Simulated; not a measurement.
# Bands by layer and vacuum level of trilayer PdBi2, part 2 of 4

Aim: the bands that angle-resolved photoemission would see on trilayer PdBi2, and the vacuum level.

DFT, PBEsol, plane-wave PAW, default files, scalar-relativistic (the session's first sound run).

So far, work function, upper face (eV): step 3 (relaxation) 3.81.

### 4. Bands by layer

This is the main run. States are solved along the surface zone's path and weighed by where they lie along the normal, since photoemission sees the top layers.

File input.yaml:

```yaml
crystal:
  lattice:
    - [3.278110157, 0.0, 0.0]
    - [0.0, 3.278110157, 0.0]
    - [0.0, 0.0, 31.540342]
  atoms:
    - { symbol: Bi, position: [0.0, 0.0, 0.7568761615] }
    - { symbol: Pd, position: [0.5, 0.5, 0.7004356522] }
    - { symbol: Bi, position: [0.0, 0.0, 0.6441614017] }
    - { symbol: Bi, position: [0.5, 0.5, 0.5566139221] }
    - { symbol: Pd, position: [0.0, 0.0, 0.5] }
    - { symbol: Bi, position: [0.5, 0.5, 0.4433860779] }
    - { symbol: Bi, position: [0.0, 0.0, 0.3558385983] }
    - { symbol: Pd, position: [0.5, 0.5, 0.2995643478] }
    - { symbol: Bi, position: [0.0, 0.0, 0.2431238385] }
kpoints:
  mp_grid: { grid: [12, 12, 1] }
scf:
  occupations: { method: fermi_dirac, width: 0.05 }
  n_extra_bands: 12
hamiltonian:
  xc: pbesol
  pseudopotentials: { kind: paw }
output:
  forces: true
  write_potential: true
  volumetric_format: []
  dos:
    projected: true
    de: 0.05
    e_range: [-30, 12]
    method: { smearing: { sigma: 0.15, scheme: gaussian } }
  eigenstates:
    kpoints:
      - [0.5, 0.5, 0.0]
      - [0.475, 0.475, 0.0]
      - [0.45, 0.45, 0.0]
      - [0.425, 0.425, 0.0]
      - [0.4, 0.4, 0.0]
      - [0.375, 0.375, 0.0]
      # [... 40 more points ...]
      - [0.5, 0.42857143, 0.0]
      - [0.5, 0.46428571, 0.0]
    e_range: [-8.0, 4.0]
    unfold:
      supercell_matrix: [[1, 0, 0], [0, 1, 0], [0, 0, 1]]
      layers:
        axis: 3
        edges: [0.116302, 0.327701, 0.415422, 0.584578, 0.672298, 0.883697]
```

The run is started by

```sh
$ dft run input.yaml --threads 4 --pin off --max-ram 14336MiB --backend cpu --events-out ev --progress --plain --runs-dir out
```

Numbers of over 12 decimals in the logs are rounded to 6 here.

Output:

```text
[...]
Crystal: 9 atoms, lattice volume = 338.933 Å³
Basis set: ecut = 420 eV, 6721 PW (Γ), exchange–correlation on 48×48×432 points (8 copies of the dense FFT grid, shifted against one another)
Bands: 84, of which v1, the nominal top of the filled ones, is band 72 counted from 1 (71 counted from 0)
Symmetry: 16 space group operations
[...]
k-points: 28 of 144
[...]
SCF iter   1: F=—  HF=-94173.670255 eV  |F-HF|=—  |Δ(HF+E_count)|=         —  Δρ=6.19e-3  dr2=4.63e-1  ethr=1.77e-3  ⟨swp⟩=10.1  Hψ=10803  notcnv=0  defer=25
[...]
SCF iter   8: F=-94173.628270 eV  HF=-94173.628270 eV  |F-HF|=1.58e-8  |Δ(HF+E_count)|=   1.11e-7  Δρ=1.06e-6  dr2=5.34e-9  ethr=3.08e-11  ⟨swp⟩=9.9  Hψ=17943  notcnv=0
SCF 1 converged in 8 iterations: F = -94173.628270 eV  dr2 = 5.34e-9
[...]
NSCF: frozen V_eff on 48 k-points
[...]
SCF converged after 8 iterations
an eigenvalue changed by more than its tolerance at an iteration that met the thresholds in force, so the SCF went on 1 time: the last check found none over its tolerance
Free energy (F): -94173.628270 eV
[...]
Internal energy: -94173.591917 eV  (E = F + TS)
E sigma→0 (E₀):  -94173.610094 eV
Entropy (-TS):   -0.036352 eV (-4.039 meV/atom)
Fermi energy:    8.024449 eV
[...]
--- Forces (eV/Å), atoms counted from 1 ---
  atom   1  Bi     0.00000000     0.00000000     0.16324837
  atom   2  Pd    -0.00000000     0.00000000     0.12018971
  atom   3  Bi     0.00000000     0.00000000     0.01066850
  atom   4  Bi     0.00000000    -0.00000000    -0.11914779
  atom   5  Pd     0.00000000     0.00000000     0.00000000
  atom   6  Bi    -0.00000000     0.00000000     0.11914779
  atom   7  Bi     0.00000000     0.00000000    -0.01066850
  atom   8  Pd    -0.00000000     0.00000000    -0.12018971
  atom   9  Bi     0.00000000     0.00000000    -0.16324837
  max |Σ_I F_I| component: 8.33e-17 eV/Å
--- Band table (eV; the first three rows and the last of 28) ---
  k-point 0: bands = [... 68 lower, 8.8899, 9.7307, 9.7307, 10.1319, 10.1319, 10.6533, 10.6533, 11.1007, ... 8 higher]
  k-point 1: bands = [... 68 lower, 8.4248, 9.1812, 9.6108, 9.7474, 9.8926, 10.2853, 10.4705, 10.8142, ... 8 higher]
  k-point 2: bands = [... 68 lower, 7.1547, 7.9769, 8.3961, 8.6568, 9.3294, 9.7175, 10.1618, 10.3451, ... 8 higher]
  k-point 27: bands = [... 68 lower, 6.0190, 7.0221, 7.0221, 7.6563, 7.6563, 8.2322, 8.2322, 8.8935, ... 8 higher]
```

It took 44 s on 4 threads of Arm Neoverse V2, shared host; peak memory 1.5 GiB.

This step gave:

- free energy: -94173.6283 eV
- energy at zero smearing: -94173.6101 eV
- smearing term TS: 0.03635 eV
- Fermi energy: 8.024 eV
- zero of energy: Fermi level
- share of occupied states in no projected shell: 0.0062 of the occupied states in the window
- DOS at the Fermi level: 4.261 states/eV/cell
- work function, upper face: 3.728 eV
- work function, lower face: 3.728 eV

A(k,E), total over k along the path and E. Zero: Fermi level.

Ten even steps from '_' (0.0 eV⁻¹) to '@' (12.3 eV⁻¹), each cell a mean:
```
++--::--..........::::--------::______..________::----::==++
__::==..____..::----==--::--....________........::__..::::__
====......::....----::____..::..........::::::::--::__--++==
::....::::::..::--::..........::..____..________..++==::..::
--::::::::::--++--....______......__..____________::--::::--
::::::::::::----....__________......________________..::::::
..::::::..::++==::............__::..____________________....
::::::..::----::::..__________....::....__________..__::--::
__..::--====::____..__________..::::::::------====++==::..__
========--..________....__........::::......--====**%%======
____....________::::::==++==::::__..::----------==::..--____
========++==++++++####**++**##%%@@%%@@%%##**++--....--**++==
======++##@@########%%@@@@%%##++++**##%%%%%%##****==::..====
++==--++**++##@@%%++::......--====------++++####++==::..==++
++==++==::++++--------==========++==--::..____..::==****==++
..--++++++--::....................--::::............::**==..
****==--::..........____..____....----::----------==**++****
::..____________..................__::..________::--..__..::
__________________....______....______::..__..----__________
______________________......____________--==--..____________
____________________________________________________________
____________________________________________________________
```
Columns: k along the path (Å⁻¹) from 0 to 3.27; rows upwards: E (eV) from -7.7 to 2.24.

A(k,E), top over k along the path and E. Zero: Fermi level.

Ten even steps from '0' (0.01 eV⁻¹) to '9' (3.67 eV⁻¹), each cell a mean:
```
841100001222221100010000122258
123100111231011000001111200121
111111112210001111111111220221
001122113200001100000000033100
211222353000000100100000012112
222222330000000111000000000222
122112331000000020000000000011
111112211000000112100000000221
001333100100000122223333444200
444320000011011011112234567444
001100001225653101222233311200
343454445776567898987653113543
334468777789987556789976742133
533455798521113442245577542135
334324533344444455420001246643
135553211111111112221111112531
553210001100000112211222344345
100000000011111100110000120001
000000000000000000011012100000
000000000000000000002220000000
000000000000000000000000000000
000000000000000000000000000000
```
Columns: k along the path (Å⁻¹) from 0 to 3.27; rows upwards: E (eV) from -7.7 to 2.24.

A(k,E), middle over k along the path and E. Zero: Fermi level.

Ten even steps from '_' (0.01 eV⁻¹) to '@' (4.02 eV⁻¹), each cell a mean:
```
....::::......::__::..::..::==::________________::::........
__::==..____::::----======--....________________..__::::..__
++++......::____--::::____..::..______..::::::::--..__--++++
::....::::..__::::::..........::..______________::++--....::
--::::......::--......________....________________::--::::--
....__..::::::::::..____________....__________________::..__
....::::::::====::..........____..________________________..
----....::--::--::____________..__::....__________..__..----
__..::::--==::____..__________..::::::::--==========----..__
========--..________..______..__....::......::----**%%======
____....________::::::--==--::::__....--------::==::..::____
========++--++++++####**++**##%%@@%%%%%%##**++--....--++====
==--====**@@##******%%@@@@%%##++++**####%%%%##****==::..====
--==--++**++##@@@@++--......--======----====**##++==::..----
**==++++--++++--::----==========++::......______::==**++--**
..--++--==--..____................--::..____________..++==..
++**++==::......________..________----------------==**++++++
--..____________..______________........________..==..__..--
__________________....______....______::..____::--__________
______________________......__________..--==--..____________
____________________________________________________________
____________________________________________________________
```
Columns: k along the path (Å⁻¹) from 0 to 3.27; rows upwards: E (eV) from -7.7 to 2.24.

Peaks of A(k,E) at the labelled points: for each region the eleven nearest the zero at most, each over 6 % of that point's highest, and the highest may be left out; weight and spread sum the levels within three half widths or 0.3 eV, so near peaks share levels. Peaks of the spectral function, the first 40 of 83 rows:

```
point  weight on  E (eV)  A (1/eV)  weight near the peak  rms spread of levels (eV)
    M      total   -4.08     11.57                     7                      0.173
    M      total   -3.86     9.993                     4                      0.106
    M      total    -3.5     9.138                     2                          0
    M      total    -3.1     12.29                     3                      0.009
    M      total   -2.02     12.04                     3                      0.008
    M      total      -1     8.277                     2                          0
    M      total   -0.36     8.295                     2                          0
    M      total     0.2     8.331                     2                          0
    M      total    0.98     11.59                     4                      0.057
    M      total    2.06     15.25                     4                      0.019
    M        top   -4.08     3.716                 1.768                      0.162
    M        top   -3.86     2.895                 1.395                      0.105
    M        top    -3.5     1.788                 0.365                          0
    M        top    -3.1     3.482                 0.856                       0.01
    M        top   -2.02     4.008                 0.994                          0
    M        top      -1     1.564                  0.37                          0
    M        top   -0.36     2.773                 0.683                          0
    M        top     0.2     1.649                 0.393                          0
    M        top    0.96     1.194                 0.359                      0.047
    M        top    2.06     6.862                  1.82                      0.019
    M     middle    -4.2     4.527                 1.764                      0.069
    M     middle   -3.88     0.998                  0.15                      0.094
    M     middle    -3.5     3.565                 0.827                          0
    M     middle   -3.12     4.145                 0.992                      0.002
    M     middle      -2     4.038                     1                          0
    M     middle      -1     3.617                 0.891                          0
    M     middle   -0.36     0.519                  0.09                          0
    M     middle     0.2     3.391                 0.833                          0
    M     middle       1     4.572                 1.544                      0.058
    M     middle    2.04     0.918                 0.214                      0.019
    Γ      total   -3.36     24.29                     8                      0.101
    Γ      total   -3.14     10.94                     8                      0.101
    Γ      total    -2.7     13.22                     4                      0.075
    Γ      total    -2.4     5.895                     3                      0.125
    Γ      total   -0.62     4.051                     1                          0
    Γ      total    0.86     4.134                     1                          0
    Γ      total     1.7     8.359                     2                          0
    Γ      total     2.1     8.485                     2                          0
    Γ        top   -3.36     7.399                 2.207                      0.086
    Γ        top   -2.72     4.451                 1.391                      0.082
```

The DOS has structure finer than the step of the table below, so its rows give means over 1 eV, whole bins alone (the curve runs from -25.3 to 2.02 eV). Peaks (eV: height): total -23.2: 166, -3.3: 21.6; Pd 4d -4.2: 11.3, -3.3: 18.2, -1.9: 4.91; Bi 6p -5.1: 5.82, -1.6: 4.73, 0.8: 4.14, 1.7: 4.79; Bi 6s -11.3: 4.40, -3.1: 0.599; Pd 5p* -3.0: 0.263, -1.5: 0.226, 1.2: 0.535.

* holds the states left over by the projection beside any projected weight of its own. Table of DOS by E, zero at the Fermi level; means over each step; values in states/eV/cell:

| E (eV) | total | Pd 4d | Bi 6p | Bi 6s | Pd 5p* | Pd 5s | Bi 5d |
| --- | --- | --- | --- | --- | --- | --- | --- |
| -24 | 0.366 | 2.1e-4 | 2.6e-4 | 1.2e-4 | 4.6e-6 | 2.1e-6 | 0.365 |
| -23 | 59.6 | 0.0311 | 0.0387 | 0.0113 | 0.00132 | 4.0e-4 | 59.5 |
| -22 | 3.8e-4 | 0 | 0 | 0 | 0 | 0 | 3.8e-4 |
| -21 | 0 | 0 | 0 | 0 | 0 | 0 | 0 |
| -20 | 0 | 0 | 0 | 0 | 0 | 0 | 0 |
| -19 | 0 | 0 | 0 | 0 | 0 | 0 | 0 |
| -18 | 0 | 0 | 0 | 0 | 0 | 0 | 0 |
| -17 | 0 | 0 | 0 | 0 | 0 | 0 | 0 |
| -16 | 0 | 0 | 0 | 0 | 0 | 0 | 0 |
| -15 | 0 | 0 | 0 | 1.7e-5 | 0 | 5.6e-8 | 0 |
| -14 | 0.474 | 9.9e-4 | 0.0575 | 0.412 | 1.7e-4 | 0.00185 | 0 |
| -13 | 1.74 | 0.0134 | 0.305 | 1.40 | 0.00176 | 0.00772 | 0.00113 |
| -12 | 3.67 | 0.0870 | 0.513 | 3.04 | 0.0122 | 0.00766 | 0.00517 |
| -11 | 4.33 | 0.289 | 0.394 | 3.63 | 0.0137 | 0.00192 | 0.00717 |
| -10 | 1.48 | 0.127 | 0.108 | 1.24 | 0.00236 | 6.4e-5 | 0.00144 |
| -9 | 0.307 | 0.00862 | 0.0117 | 0.286 | 5.3e-4 | 8.0e-7 | 0 |
| -8 | 0 | 0 | 0 | 1.2e-5 | 0 | 0 | 0 |
| -7 | 0.188 | 0.0298 | 0.148 | 0.00256 | 0.00438 | 0.00289 | 1.7e-4 |
| -6 | 2.12 | 0.431 | 1.56 | 0.0550 | 0.0482 | 0.0237 | 0.00312 |
| -5 | 7.33 | 2.95 | 4.09 | 0.153 | 0.0994 | 0.0210 | 0.0110 |
| -4 | 11.8 | 8.60 | 2.71 | 0.310 | 0.118 | 0.00708 | 0.0179 |
| -3 | 14.4 | 10.9 | 2.80 | 0.438 | 0.187 | 0.0162 | 0.0139 |
| -2 | 6.88 | 3.29 | 3.18 | 0.256 | 0.147 | 0.00388 | 0.00610 |
| -1 | 4.06 | 1.06 | 2.67 | 0.201 | 0.123 | 0.00234 | 0.00413 |
| 0 | 3.58 | 0.674 | 2.56 | 0.183 | 0.157 | 0.00119 | 0.00358 |
| 1 | 4.73 | 0.603 | 3.58 | 0.165 | 0.377 | 5.5e-4 | 0.00384 |

Sums over each group's atoms; a table of it gives point samples, which can step over narrow peaks. The DOS of the group by E, zero at the Fermi level; 7 of 15 lines; values in states/eV:

```csv
E (eV),other layers: Bi 6p,layer 2: Pd 4d,other layers: Pd 4d,middle: Pd 4d,other layers: Bi 6s,layer 1: Bi 6p,layer 3: Bi 6p
-16,0,0,0,0,0,0,0
-14,0.0296,1.3e-4,1.3e-4,1.5e-4,0.322,0.00357,0.00731
-12,0.345,0.0250,0.0250,0.0239,2.03,0.0752,0.0864
-10,0.0551,0.0369,0.0369,0.0310,0.662,0.0156,0.0128
-8,0,0,0,0,0,0,0
-6,1.09,0.132,0.132,0.136,0.0432,0.181,0.336
-4,2.09,3.21,3.21,3.39,0.211,0.559,0.486
-2,1.88,1.45,1.45,1.44,0.143,0.448,0.428
0,1.80,0.280,0.280,0.272,0.177,0.518,0.435
```

Simulated valence spectra by photon energy, shown to 13 eV, since a deeper line would dwarf them at some energies; the 100 % can be that line's tail at the edge; this run's widths, added to any smearing of the DOS itself: Gaussian 0.6 eV, Lorentzian 0.05 eV plus 0.03 an eV of depth. The intensity by binding energy, zero at the Fermi level; values in % of the maximum within 13 eV:

```
binding energy (eV)  21.2 eV  100 eV  1486.7 eV  5414.7 eV
                 -1    0.490    2.27      0.614       1.26
                  0     9.04    10.5       5.06       13.3
                  1     25.2    26.2       14.1       33.6
                  2     43.4    43.6       33.1       51.5
                  3     86.2    86.2       83.3       88.7
                  4     74.4    75.8       69.3       76.9
                  5     45.6    46.3       31.7       57.6
                  6     11.7    13.9       7.78       19.9
                  7     1.94    5.87       1.89       4.83
                  8    0.652    5.49       1.25       3.42
                  9     1.18    7.96       2.28       8.47
                 10     3.80    14.9       6.01       24.4
                 11     5.94    27.7       12.9       56.0
                 12        -    25.8       10.7       49.6
```

Maxima picked by a test of local sharpness, so broad peaks and shoulders can be missing; peaks within 0.45 eV of a curve's cut are left out. Valence peaks, by row:

| photon energy (eV) | binding energy (eV) | height (% of the maximum within 13 eV) | main shell | its share (%) |
| --- | --- | --- | --- | --- |
| 21.2 | 3.3 | 100 | Pd 4d | 82.26 |
| 21.2 | 1.75 | 46.07 | Pd 4d | 49.96 |
| 100 | 23.1 | 5514 | Bi 5d | 99.99 |
| 100 | 11.35 | 29.19 | Bi 6s | 58.82 |
| 100 | 3.3 | 100 | Pd 4d | 78.03 |
| 100 | 1.75 | 45.84 | Pd 4d | 47.58 |
| 1487 | 23.1 | 723.7 | Bi 5d | 99.97 |
| 1487 | 11.25 | 13.53 | Bi 6s | 73.52 |
| 1487 | 3.3 | 100 | Pd 4d | 93.06 |
| 1487 | 1.85 | 34.21 | Pd 4d | 78.84 |
| 5415 | 23.15 | 1894 | Bi 5d | 99.97 |
| 5415 | 11.35 | 60.53 | Bi 6s | 86.61 |
| 5415 | 3.25 | 100 | Pd 4d | 65.85 |
| 5415 | 1.7 | 56.52 | Bi 6p | 58.44 |

The planar mean, electrostatic potential oscillates, so the rows of the table below give means over windows of 2 Å about each position, cut where the curve ends. Its maxima inside the range that stand out by 2 % of the span (Å: eV): 8.6: -4.87, 10.2: -5.09, 12.6: 0.462, 14.9: -4.92, 16.6: -4.92, 19.0: 0.462, 21.3: -5.09, 22.9: -4.87. Its minima: 7.7: -18.4, 9.5: -11.2, 11.2: -18.6, 14.0: -18.6, 15.8: -11.2, 17.5: -18.6, 20.3: -18.6, 22.0: -11.2, 23.8: -18.4.

From the Fermi level. Planar mean, electrostatic potential against z; means over each step:

z (Å), planar mean, electrostatic potential (eV) and a bar from the least value:
```
        0        3.7 ##############################
        2        3.7 ##############################
        4        3.7 ##############################
        6        1.6 ##########################
        8      -11.6 
       10       -9.3 ####
       12       -7.4 ########
       14      -11.3 #
       16       -8.0 #######
       18       -9.7 ####
       20      -10.3 ##
       22       -7.8 #######
       24      -10.8 ##
       26        3.1 #############################
       28        3.7 ##############################
       30        3.7 ##############################
```

Shapes are the site's partial DOS without matrix elements, which overweights lines from ligand s bands. Table of intensity, Pd L-beta2 by emission energy less the core level's binding energy, zero at the Fermi level; read off at these points:

| emission energy less the core level's binding energy (eV) | intensity, Pd L-beta2 (% of the unpolarised maximum) |
| --- | --- |
| -25.0 | 0.489 |
| -24.0 | 0.579 |
| -23.0 | 0.660 |
| -22.0 | 0.678 |
| -21.0 | 0.713 |
| -20.0 | 0.784 |
| -19.0 | 0.883 |
| -18.0 | 1.01 |
| -17.0 | 1.18 |
| -16.0 | 1.41 |
| -15.0 | 1.72 |
| -14.0 | 2.19 |
| -13.0 | 2.97 |
| -12.0 | 4.18 |
| -11.0 | 5.49 |
| -10.0 | 6.26 |
| -9.0 | 7.46 |
| -8.0 | 10.5 |
| -7.0 | 17.3 |
| -6.0 | 32.2 |
| -5.0 | 59.9 |
| -4.0 | 92.3 |
| -3.5 | 99.8 |
| -3.0 | 94.7 |
| -2.0 | 64.1 |
| -1.0 | 37.6 |
| 0.0 | 20.5 |
| 1.0 | 11.6 |

Table of broadened DOS, unweighted empty DOS by E, zero at the Fermi level; read off at these points:

```csv
E (eV),"broadened DOS, unweighted empty DOS (states/eV/cell)"
-0.925,8.2e-4
-0.825,0.00334
-0.725,0.0118
-0.625,0.0361
-0.525,0.0971
-0.425,0.229
-0.325,0.474
-0.225,0.868
-0.125,1.42
-0.025,2.08
0.075,2.77
0.175,3.41
0.275,3.92
0.375,4.30
0.475,4.55
0.575,4.72
0.675,4.82
0.775,4.88
0.875,4.89
0.975,4.85
1.075,4.80
1.175,4.74
1.275,4.71
1.375,4.75
1.475,4.86
```

The spectra weight each projected shell by its atomic cross section (Dirac–Hartree–Slater) and angular factor, for unpolarised light with the analyser at 90° from the beam. Broadening, on top of any smearing of the DOS itself: a Gaussian of 0.6 eV and a Lorentzian of 0.05 eV plus 0.03 times the binding energy (full widths), Fermi edge at 300 K. Each atom is damped by exp[−depth/(λ cos θ)], θ = 75° from the normal, λ from the universal curve. Curves are cut 10 eV under the photon energy, above any shell that the free atom's threshold puts out of reach, or at the lower edge of the window: 11.2 eV at 21.2 eV, 25.3 eV at 100 eV, 25.3 eV at 1486.7 eV and 25.3 eV at 5414.7 eV. A star in tables and legends marks shells that hold the states left over by the projection (0.6 % of the filled ones), a stand-in for orbitals that the files don't project on. Dipole terms alone, which is rough above 3 keV; no background, satellites or final-state effects.

Share of each shell in the spectrum's area (%), by photon energy:

```csv
shell,21.2 eV,100 eV,1486.7 eV,5414.7 eV
Bi 6s,2.9,0.6,2.3,5.0
Bi 6p,37.8,1.2,2.5,5.1
Bi 5d,0.0,96.3,80.5,85.6
Pd 4d,59.2,1.9,14.6,4.2
```

[end of part 2 of 4]

[Logs are printed without paths, hosts, clocks, repeated set-up lines and the standing remarks that a program may print on its own settings, such as how far it seeks lower states.]

[Hosts, paths, dates, database ids (printed as entryN), source tags and the programs' standing remarks are cut or masked in the printed files.]

[Maps of the electrostatic potential energy from the program leave out the sawtooth potential of an applied field or a dipole correction, so their vacuum need not be flat; work functions include it.]
